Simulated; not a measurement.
## Vibrations at H_O in Al2O3 (R-3c)

Which modes are local to H_O in Al2O3 (R-3c), and how do they shift with mass?

Calculated with an electronic-structure code; plane-wave PAW DFT, PBE; finite-displacement force constants among the atoms nearest to a defect, the others at rest; PAW set soft_1.

## (1) The starting structure

The cell holds 80 atoms: 32 Al, 47 O and 1 H. Its edges and angles: a = 10.361 Å, b = 10.361 Å, c = 10.361 Å, α = 55.3°, β = 55.3°, γ = 55.3°. It derives from Al2O3 (space group R-3c). Nearest the centre at fractional (0.625, 0.278, 0.472): H49 at 0.12 Å, Al41 at 1.98 Å, Al2 at 1.99 Å, Al54 at 2.09 Å, Al53 at 2.10 Å, O80 at 2.48 Å, O16 at 2.49 Å, O58 at 2.61 Å. The cell carries charge +1.

The cell's shortest repeat is 9.6 Å.

## (2) Vibrational modes, charge +1

Forces under small displacements give the force constants. A mode that lives on the defect needs only the atoms around it, at up to six displacements each.

The 5 atoms nearest to the defect's light atom are displaced in turn, the others stay at rest.

Input file phon.qp1/input.yaml:

```yaml
crystal:
  lattice:
    - [4.80788353, 2.77583285, 8.7484142]
    - [-4.80788353, 2.77583285, 8.7484142]
    - [0.0, -5.5516657, 8.7484142]
  atoms:
    - { symbol: Al, position: [0.32246579829, 0.32317291056, 0.32209788346] }
    - { symbol: Al, position: [0.41463331466, 0.43352389867, 0.42166906512] }
[... 4 atom lines left out ...]
    - { symbol: O, position: [0.03090936775, 0.37461938011, 0.22111151514] }
[... 3 atom lines left out ...]
    - { symbol: Al, position: [0.32385351955, 0.32531224771, 0.82121602356] }
[... 1 atom line left out ...]
    - { symbol: Al, position: [0.07390136846, 0.07340503548, 0.57385711168] }
[... 2 atom lines left out ...]
    - { symbol: O, position: [0.47547326907, 0.12796112516, 0.77010915352] }
[... 1 atom line left out ...]
    - { symbol: O, position: [0.37728923703, 0.22302803517, 0.52710639433] }
[... 1 atom line left out ...]
    - { symbol: O, position: [0.27913081904, 0.47219938038, 0.62241494633] }
[... 4 atom lines left out ...]
    - { symbol: O, position: [0.21803596863, 0.5289950487, 0.37547539369] }
    - { symbol: O, position: [0.47107494441, 0.62453761398, 0.27858523957] }
[... 5 atom lines left out ...]
    - { symbol: Al, position: [0.42441379898, 0.92532366732, 0.92776504272] }
[... 5 atom lines left out ...]
    - { symbol: O, position: [0.37441824699, 0.72202618782, 0.5279461677] }
[... 2 atom lines left out ...]
    - { symbol: Al, position: [0.83435299044, 0.32842742123, 0.31655568311] }
    - { symbol: Al, position: [0.926471662, 0.42801896975, 0.42695256624] }
[... 1 atom line left out ...]
    - { symbol: Al, position: [0.67564120849, 0.17700535606, 0.17632987987] }
    - { symbol: O, position: [0.71838945447, 0.03371451986, 0.37696585405] }
    - { symbol: O, position: [0.9698652741, 0.12767549159, 0.27788794723] }
    - { symbol: O, position: [0.52738776467, 0.37559655326, 0.22356864366] }
    - { symbol: O, position: [0.87451806776, 0.22215720575, 0.02808063509] }
    - { symbol: H, position: [0.62450710344, 0.29049872453, 0.45962769133] }
    - { symbol: O, position: [0.77786213888, 0.47151377328, 0.12557434376] }
[... 2 atom lines left out ...]
    - { symbol: Al, position: [0.56947236719, 0.06376778645, 0.58028032405] }
    - { symbol: Al, position: [0.67948308057, 0.16984783798, 0.68633320451] }
    - { symbol: O, position: [0.72204367408, 0.02517411946, 0.87938379224] }
[... 1 atom line left out ...]
    - { symbol: O, position: [0.5305484215, 0.37314656627, 0.71639249511] }
    - { symbol: O, position: [0.87165572559, 0.22302866292, 0.52707552684] }
[... 1 atom line left out ...]
    - { symbol: O, position: [0.77784977592, 0.47134805083, 0.62516466924] }
[... 1 atom line left out ...]
    - { symbol: Al, position: [0.92508677031, 0.928903975, 0.42476776667] }
    - { symbol: Al, position: [0.57386332025, 0.57438030336, 0.07288964876] }
    - { symbol: Al, position: [0.67508543538, 0.6772329009, 0.17571670692] }
    - { symbol: O, position: [0.72156062624, 0.52657854348, 0.37448458322] }
[... 5 atom lines left out ...]
    - { symbol: Al, position: [0.82455023499, 0.82234145372, 0.82478199497] }
[... 1 atom line left out ...]
    - { symbol: Al, position: [0.57329959361, 0.57377527319, 0.57308459396] }
[... 3 atom lines left out ...]
    - { symbol: O, position: [0.52690845483, 0.87070710028, 0.7249393843] }
[... 2 atom lines left out ...]
    - { symbol: O, position: [0.77347603756, 0.97997820648, 0.62216897166] }
  host:
    repeats: [2, 2, 2]
    atoms:
      - { symbol: Al, position: [0.64788771, 0.64788771, 0.64788771] }
      - { symbol: Al, position: [0.85211229, 0.85211229, 0.85211229] }
      # ... 8 more atoms of the perfect host
total_charge: 1
basis:
  ecutwfc: 420
  xc_grid: 2
hamiltonian:
  xc: pbe
  pseudopotentials: { kind: paw, paw: { folder: soft_1 } }
kpoints:
  mp_grid: { grid: [1, 1, 1] }
scf:
  occupations: { method: fermi_dirac, width: 0.01 }
  max_iter: 60
output: {}
checkpoint:
  read: "../qp1.relax_smeared.run"
  write: "../phon.qp1.run"
  compress: false
  write_wavefunctions: false
  write_every: 100000
phonons:
  supercell: [1, 1, 1]
  displaced_sites: [1, 40, 48, 52, 53]
```

Launch:

```bash
> dft run input.yaml --threads 4 --pin off --max-ram 7536MiB --backend cpu --events-out ev --progress --plain --runs-dir out
```

Numbers of over 12 decimals in the logs are rounded to 6 here.

What it wrote:

```text
[... repeated set-up lines and file paths are left out, and long positions are rounded to six places ...]
Engine: dft, aarch64-unknown-linux-gnu
Pseudopotentials: kind: paw
Pseudopotential: Al, paw, valence charge 3, recommended cutoff 420 eV (normal), soft_1/Al.paw
Pseudopotential: O, paw, valence charge 6, recommended cutoff 420 eV (normal), soft_1/O.paw
Pseudopotential: H, paw, valence charge 1, recommended cutoff 420 eV (normal), soft_1/H.paw
Functional definition: PBE
  parameter kappa = 0.804
  parameter beta = 0.066725
  exchange = pbe_x(kappa = kappa, mu = beta*pi^2/3)
  correlation = pbe_c(beta = beta)
Crystal: 80 atoms, lattice volume = 700.532 Å³
Basis set: ecut = 420 eV, 13721 PW (Γ), exchange–correlation on 144×144×144 points (8 copies of the dense FFT grid, shifted against one another)
Bands: 269, of which v1, the nominal top of the filled ones, is band 189 counted from 1 (188 counted from 0)
Symmetry: 1 space group operations
k-points: 1
Non-local potential: Al, projectors of the file, l = 0: 2, l = 1: 2, l = 2: 1
Non-local potential: O, projectors of the file, l = 0: 2, l = 1: 2, l = 2: 1
Non-local potential: H, projectors of the file, l = 0: 2, l = 1: 1
PAW form: soft (Blöchl's): semilocal exchange-correlation on the pseudo side does not see the compensation charge
PAW one-centre angular grid: Al, 110 points (default); XC on 64 Gauss nodes
PAW one-centre angular grid: O, 110 points (default); XC on 64 Gauss nodes
PAW one-centre angular grid: H, 110 points (default); XC on 64 Gauss nodes
Initial density: read from a saved state, or passed on in memory by an earlier SCF of this step, an earlier step, the calling program or the single point that the run made first
Initial wavefunctions: those read from a saved state, or passed on in memory by an earlier step or the calling program
Functional: x = pbe(κ = 0.804, μ = 0.219515), c = pbe(β = 0.066725)
iter 1 solved again at ethr=6.28e-12 eV; its pass at ethr=3.10e-3 eV (dr2=2.37e-8 eV) is discarded
SCF iter   1: F=—  HF=-44012.928723 eV  |F-HF|=—  |Δ(HF+E_count)|=         —  Δρ=2.07e-6  dr2=2.37e-8  ethr=6.28e-12  ⟨swp⟩=2.0  Hψ=750  notcnv=0
preconditioner: auto → Resta (q_TF=auto, 2.462 Å⁻¹)  ε∞=3.5  [insulator: Δε(μ)=6.023 eV  Ē_g=17.107 eV  σ=0.010 eV  W_gap=1.00  n_scr=174 (ndim 8)  ℏωp=27.3 eV  f_vac=0.000  D(μ)=0.00/eV (n_scr^D=0)  ε∞_Penn≈3.5]
SCF iter   2: F=—  HF=-44012.928723 eV  |F-HF|=—  |Δ(HF+E_count)|=   1.86e-9  Δρ=9.53e-7  dr2=5.81e-9  ethr=6.28e-12  ⟨swp⟩=2.0  Hψ=350  notcnv=0
SCF iter   3: F=—  HF=-44012.928723 eV  |F-HF|=—  |Δ(HF+E_count)|=   2.49e-9  Δρ=5.01e-7  dr2=1.78e-9  ethr=1.54e-12  ⟨swp⟩=3.0  Hψ=410  notcnv=0
SCF iter   4: F=—  HF=-44012.928723 eV  |F-HF|=—  |Δ(HF+E_count)|=   1.06e-9  Δρ=1.11e-7  dr2=6.28e-11  ethr=1.00e-12  ⟨swp⟩=3.0  Hψ=960  notcnv=0
SCF iter   5: F=-44012.928723 eV  HF=-44012.928723 eV  |F-HF|=1.46e-11  |Δ(HF+E_count)|=    0.00e0  Δρ=3.68e-8  dr2=7.32e-12  ethr=1.00e-12  ⟨swp⟩=4.0  Hψ=653  notcnv=0
SCF 1 converged in 5 iterations: F = -44012.928723 eV  dr2 = 7.32e-12
[...]
SCF 2 converged in 8 iterations: F = -44012.928670 eV  dr2 = 1.77e-12
[...]
SCF 3 converged in 5 iterations: F = -44012.928676 eV  dr2 = 7.30e-13
[...]
SCF 4 converged in 8 iterations: F = -44012.928651 eV  dr2 = 2.74e-12
[...]
SCF 5 converged in 5 iterations: F = -44012.928662 eV  dr2 = 4.37e-13
[...]
SCF 6 converged in 8 iterations: F = -44012.928669 eV  dr2 = 1.30e-12
[...]
SCF 7 converged in 5 iterations: F = -44012.928658 eV  dr2 = 4.85e-13
[...]
SCF 8 converged in 8 iterations: F = -44012.928659 eV  dr2 = 3.50e-12
[...]
SCF 9 converged in 5 iterations: F = -44012.928662 eV  dr2 = 4.64e-13
[...]
SCF 10 converged in 8 iterations: F = -44012.928643 eV  dr2 = 4.56e-12
[...]
SCF 11 converged in 5 iterations: F = -44012.928658 eV  dr2 = 4.68e-13
[...]
SCF 12 converged in 8 iterations: F = -44012.928675 eV  dr2 = 3.47e-12
[...]
SCF 13 converged in 5 iterations: F = -44012.928671 eV  dr2 = 4.87e-13
[...]
SCF 14 converged in 8 iterations: F = -44012.928708 eV  dr2 = 1.48e-12
[...]
SCF 27 converged in 5 iterations: F = -44012.928660 eV  dr2 = 4.42e-13
[...]
SCF 28 converged in 8 iterations: F = -44012.928664 eV  dr2 = 2.74e-12
[...]
SCF 29 converged in 5 iterations: F = -44012.928680 eV  dr2 = 5.63e-13
[...]
SCF 30 converged in 8 iterations: F = -44012.928660 eV  dr2 = 1.51e-12
[...]
SCF 31 converged in 5 iterations: F = -44012.928667 eV  dr2 = 5.14e-13
SCF converged after 5 iterations
Free energy (F): -44012.928723 eV
Harris-Foulkes:  -44012.928723 eV  (|F-HF|=1.46e-11)
Internal energy: -44012.928723 eV  (E = F + TS)
E sigma→0 (E₀):  -44012.928723 eV
Fermi energy:    10.231941 eV
--- Per-component energies (eV) ---
  E_band       = 376.836228
  E_kinetic    = 8917.271582
  E_local      = -15904.238844  (includes V_loc(G=0)·N_el)
  E_nonlocal   = 2746.690287
  E_hartree    = 6067.931685
  E_xc         = -4652.864559
  E_vxc        = -5339.706462  (∫ρ·V_xc dr)
  E_paw        = -22692.611444  (= ΣΔE_a)
  E_vpaw       = -2179.079867  (= ΣTr[D̂ρ^β])
  E_aug_tail   = 0.036141  (compensation charges beyond the density's cutoff)
  E_ewald      = -18495.143571
  E_smearing   = -0.000000  (= −TS)
  E_closure    = -0.000000  (closes the sum)
  E_deformation_potential = 18.042806  (in the stress; not in F)
  Σ components = -44012.928723   (vs F -44012.928723, Δ=0.00e0)
--- Forces (eV/Å), atoms counted from 1 ---
  atom   1  Al    -0.00103433     0.00024447    -0.00357445
  atom   2  Al    -0.00119275    -0.00231875     0.00234777
  [... 13 atoms left out ...]
  atom  16  O      0.00075244     0.00096405    -0.00047252
  [... 1 atom left out ...]
  atom  18  O      0.00281372     0.00355168     0.00592380
  [... 22 atoms left out ...]
  atom  41  Al    -0.00069240    -0.00311893    -0.00140570
  [... 7 atoms left out ...]
  atom  49  H     -0.00073360     0.00046443    -0.00155371
  [... 3 atoms left out ...]
  atom  53  Al    -0.00057961    -0.00289560     0.00076051
  atom  54  Al     0.00361844     0.00010104    -0.00305687
  [... 2 atoms left out ...]
  atom  57  O      0.00284182     0.00188464    -0.00267897
  atom  58  O     -0.00257909    -0.00045883    -0.00636562
  [... 21 atoms left out ...]
  atom  80  O     -0.00231554     0.00363478    -0.00063813
  max |Σ_I F_I| component: 1.14e-6 eV/Å
--- Band table (eV) ---
  k-point 0: bands = ["-11.7097", "-10.8278", "-10.7592", "-10.7274", [... 261 left out ...] "20.1105", "20.1209", "20.1312", "20.1591"]
--- Phonons: 30 displaced members + reference (amplitude 0.0025 Å, Σ member SCF iterations 195) ---
  symmetry images taken by strict's conditions (phonons.symmetry_images: auto; settled by no image being taken that strict refuses)
  force constants formed among 5 of 80 sites (Al 1, Al 40, H 48, Al 52, Al 53); the other 75 at rest. The modes move the named sites alone.
  the frequencies, the zero-point energy and the sums are of the block with the acoustic sum rule laid on its rows. Row sums over every site: 5.8e-5 eV/Å² at the most
  transpose residual: 1.1e-4 eV/Å²
  largest component of a force at the reference: 3.6e-3 eV/Å on a named site, 6.4e-3 eV/Å on a site at rest
  frequencies among the named sites at Γ of the cell (cm⁻¹): 335.75 347.08 375.81 401.64 413.76 453.22 457.13 465.03 467.86 483.54 496.65 516.62 907.13 1053.34 1168.94
  unstable modes among the named sites: 0
  frequencies as built, with no sum rule (cm⁻¹): 335.75 347.08 375.81 401.64 413.76 453.22 457.13 465.03 467.86 483.54 496.65 516.62 907.13 1053.35 1168.95
  zero-point energy: 0.517233 eV/cell   skipped modes (ω ≤ 0): 0
  not written: the harmonic force-constant file, the file of eigenvectors (these modes' are written with the force constants), the density of states and the dispersion, which are of every site
```

Run time: 3.9 min. Hardware: 4 threads of Arm Neoverse N1, shared host; peak memory 0.95 GiB.

Frequencies (cm⁻¹): 336, 347, 376, 402, 414, 453, 457, 465, 468, 484, 497, 517, 907, 1053, 1169.

The highest modes, neighbours within 0.3 cm⁻¹ together, with the atoms that hold the largest share of the mass-weighted motion:

```csv
mode (cm⁻¹),modes,mostly on,share
1169,1,H49,0.99
1053,1,H49,0.99
907,1,H49,0.99
517,1,4 Al atoms,1.00
497,1,4 Al atoms,0.99
484,1,4 Al atoms,1.00
468,1,4 Al atoms,0.99
465,1,4 Al atoms,0.99
457,1,4 Al atoms,1.00
453,1,4 Al atoms,1.00
414,1,4 Al atoms,1.00
402,1,4 Al atoms,1.00
```

Displacements in the mode at 1169 cm⁻¹, the longest set to 1:

```csv
atom,x,y,z
H49,0.65,0.37,0.67
```

The same force constants with one atom's mass changed (harmonic; one of equivalent atoms and modes; a selection: the three modes with most weight on each atom were tried, and rows pass where the shift fits the atom's share). 0.113 u is the muon, whose zero-point motion makes the harmonic value poor.

```csv
atom,mass (u),new mass (u),mode (cm⁻¹),with the new mass (cm⁻¹),old over new
H49,1.008,0.113,1169,3475,0.336
H49,1.008,0.113,1053,3126,0.337
H49,1.008,0.113,907,2693,0.337
H49,1.008,2.014,1169,831,1.407
H49,1.008,2.014,1053,751,1.403
H49,1.008,2.014,907,648,1.400
H49,1.008,3.016,1169,684,1.709
H49,1.008,3.016,1053,622,1.693
H49,1.008,3.016,907,544,1.668
```

## (3) What came out

```yaml
atoms_displaced: 5
highest_modes: 1169, 1053, 907, 517 cm⁻¹
highest_mode_lies_on: H49, share 0.99
```

What this shows: The highest mode among the displaced atoms lies at 1169 cm⁻¹, with a share of 0.99 on H49. More than 3 % above the host's highest zone-centre mode (863 cm⁻¹, from a linear-response run of the host's unit cell, which may be at another functional or a lower cutoff, so it is good to some per cent) lie 1169 cm⁻¹ (H49), 1053 cm⁻¹ (H49), 907 cm⁻¹ (H49). A mode above the host's spectrum can't spread into the crystal, and holding atoms can only lower the highest mode, so that one is local unless the host has higher modes off the zone centre. In the relaxed cell the nearest neighbours of H49 are Al41 at 1.93 Å, Al2 at 1.93 Å and Al54 at 2.18 Å. Deuterium moves the 1169 cm⁻¹ mode to 831 cm⁻¹, a ratio of 1.407 against √2 = 1.414 for a hydrogen on a fixed wall. The deuterium mode falls into the host's spectrum, where it can mix. Limits: harmonic modes at zero temperature, the far atoms held, one cell of 80 atoms sampled at the zone centre, and PBE's own bond lengths, which move frequencies by a few per cent.

[Logs are printed without paths, hosts, clocks, repeated set-up lines and the standing remarks that a program may print on its own settings, such as how far it seeks lower states.]

[Hosts, paths, dates, database ids (printed as entryN), source tags and the programs' standing remarks are cut or masked in the printed files.]

[For some hosts the program warned that the k-mesh of the response run may be too coarse for force constants and the static dielectric constant; such warnings are not shown here.]
